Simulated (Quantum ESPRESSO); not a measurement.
# Bands by layer and vacuum level of the (100) face of LiPb (slab Li4Pb3), part 3 of 10

How far below the vacuum do the levels of the (100) face of LiPb (slab Li4Pb3) lie, and where along the normal do they sit?

Quantum ESPRESSO 7.5; DFT, PBEsol, plane waves, ultrasoft GBRV pseudopotentials, scalar-relativistic (the session's first sound run).

So far. Step 2 (The crystal that the slab is cut from): The run ends at a pressure of -1.19 GPa.

## Step 4: Self-consistent run

The self-consistent run comes first.

Input file scf.in:

```
&control
  calculation = 'scf'
  prefix = 'pes'
  outdir = './tmp'
  pseudo_dir = './pp'
  tprnfor = .true.
/
&system
  ibrav = 0
  nat = 7
  ntyp = 2
  ecutwfc = 40.0
  ecutrho = 200.0
  occupations = 'smearing'
  nbnd = 37
  smearing = 'fd'
  degauss = 0.00367
/
&electrons
  conv_thr = 4.2e-08
  mixing_beta = 0.3
  electron_maxstep = 120
  mixing_mode = 'local-TF'
/
ATOMIC_SPECIES
Li 6.9400 li_pbesol_v1.4.uspp.F.UPF
Pb 207.2000 pb_pbesol_v1.uspp.F.UPF
CELL_PARAMETERS angstrom
 3.541842850 0.000000000 0.000000000
 0.000000000 3.541842850 0.000000000
 0.000000000 0.000000000 23.625529810
ATOMIC_POSITIONS crystal
Li 0.500000000 0.500000000 0.711493410
Pb 1.000000000 1.000000000 0.647593950
Li 0.500000000 0.500000000 0.574957960
Pb 1.000000000 1.000000000 0.500000000
Li 0.500000000 0.500000000 0.425042040
Pb 1.000000000 1.000000000 0.352406050
Li 0.500000000 0.500000000 0.288506590
K_POINTS automatic
10 10 1 0 0 0
```

Started as:

```sh
$ OMP_NUM_THREADS=1 mpirun -n 4 pw.x -nk 4 -in scf.in > scf.out
```

What it wrote:

```text
[banner, memory and clock lines left out]
Program PWSCF v.7.5 starts

          URL

     Message from routine setup:
     using ibrav=0 with symmetry is DISCOURAGED, use correct ibrav instead

     G-vector sticks info

     bravais-lattice index     =            0
     lattice parameter (alat)  =       6.6931  a.u.
     unit-cell volume          =    2000.0310 (a.u.)^3
     number of atoms/cell      =            7
     number of atomic types    =            2
     number of electrons       =        54.00
     number of Kohn-Sham states=           37
     kinetic-energy cutoff     =      40.0000  Ry
     charge density cutoff     =     200.0000  Ry
     scf convergence threshold =      4.2E-08
     mixing beta               =       0.3000
     number of iterations used =            8  local-TF  mixing
     Exchange-correlation= SLA  PW   PSX  PSC
                           (   1   4  10   8   0   0   0)

     celldm(1)=   6.693113  celldm(2)=   0.000000  celldm(3)=   0.000000
     celldm(4)=   0.000000  celldm(5)=   0.000000  celldm(6)=   0.000000

     crystal axes: (cart. coord. in units of alat)
               a(1) = (   1.000000   0.000000   0.000000 )
               a(2) = (   0.000000   1.000000   0.000000 )
               a(3) = (   0.000000   0.000000   6.670406 )

     reciprocal axes: (cart. coord. in units 2 pi/alat)
               b(1) = (  1.000000  0.000000  0.000000 )
               b(2) = (  0.000000  1.000000  0.000000 )
               b(3) = (  0.000000  0.000000  0.149916 )

     PseudoPot. # 1 for Li read from file:
     ./pp/li_pbesol_v1.4.uspp.F.UPF
     Pseudo is Ultrasoft, Zval =  3.0
     Generated by new atomic code, or converted to UPF format
     Using radial grid of  751 points,  5 beta functions with:
                l(1) =   0
                l(2) =   0
                l(3) =   0
                l(4) =   1
                l(5) =   1
     Q(r) pseudized with 10 coefficients,  rinner =    1.150   1.150   1.150

     PseudoPot. # 2 for Pb read from file:
     ./pp/pb_pbesol_v1.uspp.F.UPF
     Pseudo is Ultrasoft + core correction, Zval = 14.0
     Generated by new atomic code, or converted to UPF format
     Using radial grid of  899 points,  6 beta functions with:
                l(1) =   0
                l(2) =   0
                l(3) =   1
                l(4) =   1
                l(5) =   2
                l(6) =   2
     Q(r) pseudized with  6 coefficients,  rinner =    1.000   1.000   1.000
                                                       1.000   1.000

     atomic species   valence    mass     pseudopotential
     Li                3.00     6.94000     Li( 1.00)
     Pb               14.00   207.20000     Pb( 1.00)

     16 Sym. Ops., with inversion, found

   Cartesian axes

     site n.     atom                  positions (alat units)
         1        Li     tau(   1) = (   0.5000000   0.5000000   4.7459499  )
         2        Pb     tau(   2) = (   1.0000000   1.0000000   4.3197146  )
         3        Li     tau(   3) = (   0.5000000   0.5000000   3.8352030  )
         4        Pb     tau(   4) = (   1.0000000   1.0000000   3.3352030  )
         5        Li     tau(   5) = (   0.5000000   0.5000000   2.8352030  )
         6        Pb     tau(   6) = (   1.0000000   1.0000000   2.3506914  )
         7        Li     tau(   7) = (   0.5000000   0.5000000   1.9244561  )

     number of k points=    21  Fermi-Dirac smearing, width (Ry)=  0.0037
                       cart. coord. in units 2pi/alat
        k(    1) = (   0.0000000   0.0000000   0.0000000), wk =   0.0200000
        k(    2) = (   0.0000000   0.1000000   0.0000000), wk =   0.0800000
        k(    3) = (   0.0000000   0.2000000   0.0000000), wk =   0.0800000
        k(    4) = (   0.0000000   0.3000000   0.0000000), wk =   0.0800000
        k(    5) = (   0.0000000   0.4000000   0.0000000), wk =   0.0800000
        k(    6) = (   0.0000000  -0.5000000   0.0000000), wk =   0.0400000
        k(    7) = (   0.1000000   0.1000000   0.0000000), wk =   0.0800000
        k(    8) = (   0.1000000   0.2000000   0.0000000), wk =   0.1600000
        k(    9) = (   0.1000000   0.3000000   0.0000000), wk =   0.1600000
        k(   10) = (   0.1000000   0.4000000   0.0000000), wk =   0.1600000
        k(   11) = (   0.1000000  -0.5000000   0.0000000), wk =   0.0800000
        k(   12) = (   0.2000000   0.2000000   0.0000000), wk =   0.0800000
        k(   13) = (   0.2000000   0.3000000   0.0000000), wk =   0.1600000
        k(   14) = (   0.2000000   0.4000000   0.0000000), wk =   0.1600000
        k(   15) = (   0.2000000  -0.5000000   0.0000000), wk =   0.0800000
        k(   16) = (   0.3000000   0.3000000   0.0000000), wk =   0.0800000
        k(   17) = (   0.3000000   0.4000000   0.0000000), wk =   0.1600000
        k(   18) = (   0.3000000  -0.5000000   0.0000000), wk =   0.0800000
        k(   19) = (   0.4000000   0.4000000   0.0000000), wk =   0.0800000
        k(   20) = (   0.4000000  -0.5000000   0.0000000), wk =   0.0800000
        k(   21) = (  -0.5000000  -0.5000000   0.0000000), wk =   0.0200000

     Dense  grid:    95453 G-vectors     FFT dimensions: (  32,  32, 216)

     Smooth grid:    68419 G-vectors     FFT dimensions: (  27,  27, 180)

     Check: negative core charge=   -0.000007

     Initial potential from superposition of free atoms

     starting charge      52.1904, renormalised to      54.0000

     negative rho (up, down):  4.678E-02 0.000E+00
     Starting wfcs are   47 randomized atomic wfcs

     per-process dynamical memory:   100.8 Mb

     Self-consistent Calculation

     iteration #  1     ecut=    40.00 Ry     beta= 0.30
     Davidson diagonalization with overlap
     ethr =  1.00E-02,  avg # of iterations =  7.8

     negative rho (up, down):  6.988E-02 0.000E+00

     total energy              =    -549.74493917 Ry
     estimated scf accuracy    <      14.42440364 Ry

     iteration #  2     ecut=    40.00 Ry     beta= 0.30
     Davidson diagonalization with overlap
     ethr =  1.00E-02,  avg # of iterations =  1.0

     negative rho (up, down):  1.089E-01 0.000E+00

     total energy              =    -548.80418171 Ry
     estimated scf accuracy    <       8.69255661 Ry

     iteration #  3     ecut=    40.00 Ry     beta= 0.30
     Davidson diagonalization with overlap
     ethr =  1.00E-02,  avg # of iterations =  1.2

     negative rho (up, down):  8.998E-02 0.000E+00

     total energy              =    -549.24998155 Ry
     estimated scf accuracy    <       0.07805032 Ry

     iteration #  4     ecut=    40.00 Ry     beta= 0.30
[...]
negative rho (up, down):  4.796E-02 0.000E+00

     total energy              =    -549.24589649 Ry
     estimated scf accuracy    <       0.00007795 Ry

     iteration # 12     ecut=    40.00 Ry     beta= 0.30
     Davidson diagonalization with overlap
     ethr =  1.28E-07,  avg # of iterations =  1.8

     negative rho (up, down):  5.035E-02 0.000E+00

     total energy              =    -549.24590410 Ry
     estimated scf accuracy    <       0.00006290 Ry

     iteration # 13     ecut=    40.00 Ry     beta= 0.30
     Davidson diagonalization with overlap
     ethr =  1.16E-07,  avg # of iterations =  5.7

     negative rho (up, down):  4.930E-02 0.000E+00

     total energy              =    -549.24594328 Ry
     estimated scf accuracy    <       0.00003744 Ry

     iteration # 14     ecut=    40.00 Ry     beta= 0.30
     Davidson diagonalization with overlap
     ethr =  6.93E-08,  avg # of iterations =  6.6

     negative rho (up, down):  4.918E-02 0.000E+00

     total energy              =    -549.24596571 Ry
     estimated scf accuracy    <       0.00000208 Ry

     iteration # 15     ecut=    40.00 Ry     beta= 0.30
     Davidson diagonalization with overlap
     ethr =  3.86E-09,  avg # of iterations = 11.7

     negative rho (up, down):  4.906E-02 0.000E+00

     total energy              =    -549.24597109 Ry
     estimated scf accuracy    <       0.00000019 Ry

     iteration # 16     ecut=    40.00 Ry     beta= 0.30
     Davidson diagonalization with overlap
     ethr =  3.49E-10,  avg # of iterations = 11.2

     negative rho (up, down):  4.908E-02 0.000E+00

     total energy              =    -549.24597123 Ry
     estimated scf accuracy    <       0.00000005 Ry

     iteration # 17     ecut=    40.00 Ry     beta= 0.30
     Davidson diagonalization with overlap
     ethr =  9.19E-11,  avg # of iterations =  8.0

     negative rho (up, down):  4.908E-02 0.000E+00

     End of self-consistent calculation

          k = 0.0000 0.0000 0.0000 (  8577 PWs)   bands (ev):

   -44.1066 -44.1066 -43.4785 -43.4779 -14.3567 -14.3102 -14.2878 -14.2873
   -14.1756 -14.1756 -14.1510 -14.1164 -14.1047 -14.0657 -14.0657 -14.0566
   -14.0566 -14.0564 -14.0563  -7.8962  -7.4049  -6.7778  -0.9816   0.3656
     2.0146   3.4283   4.3343   4.8482   4.8482   5.0796   5.3877   5.3877
     6.2077   6.3794   6.3794   7.2543   8.1741

          k = 0.0000 0.1000 0.0000 (  8577 PWs)   bands (ev):

   -44.1065 -44.1065 -43.4784 -43.4777 -14.3426 -14.3022 -14.2726 -14.2715
   -14.1846 -14.1747 -14.1425 -14.1236 -14.0958 -14.0743 -14.0649 -14.0647
   -14.0640 -14.0637 -14.0557  -7.7976  -7.3055  -6.6757  -0.8905   0.4623
     2.1218   3.5369   3.7642   4.2179   4.4818   4.9868   5.0430   5.1966
     5.5272   6.3253   6.5138   7.3640   8.4963

          k = 0.0000 0.2000 0.0000 (  8569 PWs)   bands (ev):

   -44.1062 -44.1062 -43.4781 -43.4774 -14.3240 -14.2672 -14.2407 -14.2321
   -14.2078 -14.1723 -14.1425 -14.1127 -14.0967 -14.0858 -14.0836 -14.0834
   -14.0664 -14.0625 -14.0536  -7.5104  -7.0151  -6.3762  -0.6340   0.7385
     1.9726   2.3232   2.5276   3.0920   3.8646   4.7913   5.3917   5.5448
     5.9346   6.6471   6.9029   7.4488   7.6750

          k = 0.0000 0.3000 0.0000 (  8552 PWs)   bands (ev):

   -44.1059 -44.1059 -43.4777 -43.4771 -14.3155 -14.2372 -14.2253 -14.2154
   -14.1799 -14.1694 -14.1656 -14.1241 -14.1116 -14.1077 -14.1075 -14.0612
   -14.0596 -14.0510 -14.0184  -7.0736  -6.5705  -5.9140  -0.2695   0.3169
     0.7175   1.0918   1.4036   2.9628   4.3353   5.1991   6.0234   6.1031
     6.2703   6.5711   6.8801   7.2467   7.4970

          k = 0.0000 0.4000 0.0000 (  8560 PWs)   bands (ev):

[...]
6.7680   6.9613   6.9704   7.3277   7.9895

          k = 0.0000-0.5000 0.0000 (  8514 PWs)   bands (ev):

[...]
7.1938   7.2034   7.3204   7.9286   8.1345

          k = 0.1000 0.1000 0.0000 (  8557 PWs)   bands (ev):

[...]
5.3133   5.3875   6.4431   7.4718   8.4931

          k = 0.1000 0.2000 0.0000 (  8556 PWs)   bands (ev):

[...]
5.5480   5.6625   6.7655   7.4029   7.7835

          k = 0.1000 0.3000 0.0000 (  8540 PWs)   bands (ev):

[...]
5.9887   6.2389   6.2921   7.2087   7.3670

          k = 0.1000 0.4000 0.0000 (  8528 PWs)   bands (ev):

[...]
6.1905   6.2614   6.9344   7.1426   7.1708

          k = 0.1000-0.5000 0.0000 (  8516 PWs)   bands (ev):

[...]
6.4181   6.5862   7.2417   7.3146   7.3447

          k = 0.2000 0.2000 0.0000 (  8549 PWs)   bands (ev):

[...]
5.2522   6.0092   7.0391   7.1181   8.0643

          k = 0.2000 0.3000 0.0000 (  8529 PWs)   bands (ev):

[...]
5.6689   6.3006   6.5666   7.2625   7.6452

          k = 0.2000 0.4000 0.0000 (  8529 PWs)   bands (ev):

[...]
5.2298   6.4080   6.5442   7.2900   7.3171

          k = 0.2000-0.5000 0.0000 (  8526 PWs)   bands (ev):

[...]
5.1779   5.9871   6.8804   7.0156   7.5260

          k = 0.3000 0.3000 0.0000 (  8540 PWs)   bands (ev):

[...]
5.9994   6.2352   7.0343   7.1129   7.4070

          k = 0.3000 0.4000 0.0000 (  8520 PWs)   bands (ev):

[...]
5.5927   6.2864   6.5497   6.7617   6.7807

          k = 0.3000-0.5000 0.0000 (  8562 PWs)   bands (ev):

[...]
5.3217   5.7881   5.9167   6.7654   6.9179

          k = 0.4000 0.4000 0.0000 (  8550 PWs)   bands (ev):

[...]
5.3797   5.7338   5.7956   6.3692   6.4398

          k = 0.4000-0.5000 0.0000 (  8574 PWs)   bands (ev):

   -44.1045 -44.1045 -43.4762 -43.4756 -14.2823 -14.2608 -14.2511 -14.2279
   -14.2277 -14.1926 -14.1474 -14.1381 -14.1323 -14.1237 -14.0167 -14.0145
   -13.9607 -13.9400 -13.9371  -4.9703  -4.4407  -3.7943  -0.3207   0.1765
     0.3888   0.9162   1.0187   1.8207   2.0980   3.8364   5.0408   5.0693
     5.1497   5.2363   5.6396   6.1804   6.3608

          k =-0.5000-0.5000 0.0000 (  8580 PWs)   bands (ev):

   -44.1044 -44.1044 -43.4761 -43.4755 -14.2917 -14.2600 -14.2600 -14.2376
   -14.2374 -14.1870 -14.1466 -14.1466 -14.1315 -14.1315 -14.0096 -13.9956
   -13.9507 -13.9222 -13.9221  -4.7056  -4.1740  -3.5443  -0.1637  -0.1637
     0.3634   0.3634   1.2928   1.2928   2.5112   4.3195   4.7338   4.7904
     4.9287   5.1741   5.1741   6.2148   6.2148

     the Fermi energy is     2.4572 ev

!    total energy              =    -549.24597133 Ry
     estimated scf accuracy    <       0.00000003 Ry
     smearing contrib. (-TS)   =      -0.00158894 Ry
     internal energy E=F+TS    =    -549.24438239 Ry

     The total energy is F=E-TS. E is the sum of the following terms:
     one-electron contribution =   -1961.64520593 Ry
     hartree contribution      =     995.79698800 Ry
     xc contribution           =    -202.42887999 Ry
     ewald contribution        =     619.03271554 Ry

     convergence has been achieved in  17 iterations

     negative rho (up, down):  4.908E-02 0.000E+00

     Forces acting on atoms (cartesian axes, Ry/au):

     atom    1 type  1   force =     0.00000000    0.00000000    0.00013235
     atom    2 type  2   force =     0.00000000    0.00000000   -0.00135873
     atom    3 type  1   force =     0.00000000    0.00000000   -0.00058255
     atom    4 type  2   force =     0.00000000    0.00000000    0.00000000
     atom    5 type  1   force =     0.00000000    0.00000000    0.00058255
     atom    6 type  2   force =     0.00000000    0.00000000    0.00135873
     atom    7 type  1   force =     0.00000000    0.00000000   -0.00013235

     Total force =     0.002099     Total SCF correction =     0.000409
     SCF correction compared to forces is large: reduce conv_thr to get better values

     XML data file, charge density, pseudopotentials, collected wavefunctions

                                        0.00s GPU  (     799 calls)
```

Wall time 58 s (4 MPI ranks of Intel Xeon Platinum 8488C (Sapphire Rapids), shared host); 3.8 min of CPU time.

Numbers from this step:

```
free energy  : -7472.8721 eV
Fermi energy : 2.457 eV
```

## Step 5: Planar potential and vacuum level

pp.x writes the bare plus Hartree potential and average.x takes its planar mean, whose flat part in the vacuum is the vacuum level.

Input file pp.in:

```
&inputpp
  prefix = 'pes'
  outdir = './tmp'
  filplot = 'v.dat'
  plot_num = 11
/
```

Input file average.in:

```
1
v.dat
1.0
400
3
3.779
```

Started as:

```sh
$ OMP_NUM_THREADS=1 pp.x -in pp.in > pp.out
$ OMP_NUM_THREADS=1 average.x < average.in > average.out
```

What it wrote:

```text
[banner, memory and clock lines left out]
Program POST-PROC v.7.5 starts

          URL

     ./tmp/pes.save/

     IMPORTANT: XC functional enforced from input :
     Exchange-correlation= PBESOL
                           (   1   4  10   8   0   0   0)
     Any further DFT definition will be discarded
     Please, verify this is what you really want

     G-vector sticks info

     Check: negative core charge=   -0.000007

     negative rho (up, down):  4.908E-02 0.000E+00

     Calling punch_plot, plot_num =  11
     Writing data to file  v.dat
     Message from routine chdens:
     namelist plot not found or invalid, exiting
```

It took 3.1 s on 1 MPI rank.

This step gave:

```yaml
work_function_upper_face: 2.842 eV
work_function_lower_face: 2.842 eV
```

From the Fermi level. Table of planar mean, electrostatic potential by z:

| z (Å) | planar mean, electrostatic potential (eV) |
| --- | --- |
| 0 | 2.84 |
| 1 | 2.84 |
| 2 | 2.84 |
| 3 | 2.83 |
| 4 | 2.79 |
| 5 | 2.55 |
| 6 | 1.22 |
| 7 | -1.54 |
| 8 | -11.0 |
| 9 | -5.30 |
| 10 | -0.892 |
| 11 | -3.27 |
| 12 | -12.2 |
| 13 | -0.629 |
| 14 | -0.745 |
| 15 | -11.1 |
| 16 | -5.42 |
| 17 | -0.966 |
| 18 | 1.98 |
| 19 | 2.69 |
| 20 | 2.82 |
| 21 | 2.84 |
| 22 | 2.84 |
| 23 | 2.84 |

(Continued in part 4 of 10.)

[Logs are printed without paths, hosts, clocks, repeated set-up lines and the standing remarks that a program may print on its own settings, such as how far it seeks lower states.]

[Hosts, paths, dates, database ids (printed as entryN), source tags and the programs' standing remarks are cut or masked in the printed files.]

[Maps of the electrostatic potential energy from the unnamed code leave out the sawtooth potential of an applied field or a dipole correction, so their vacuum need not be flat; work functions include it.]
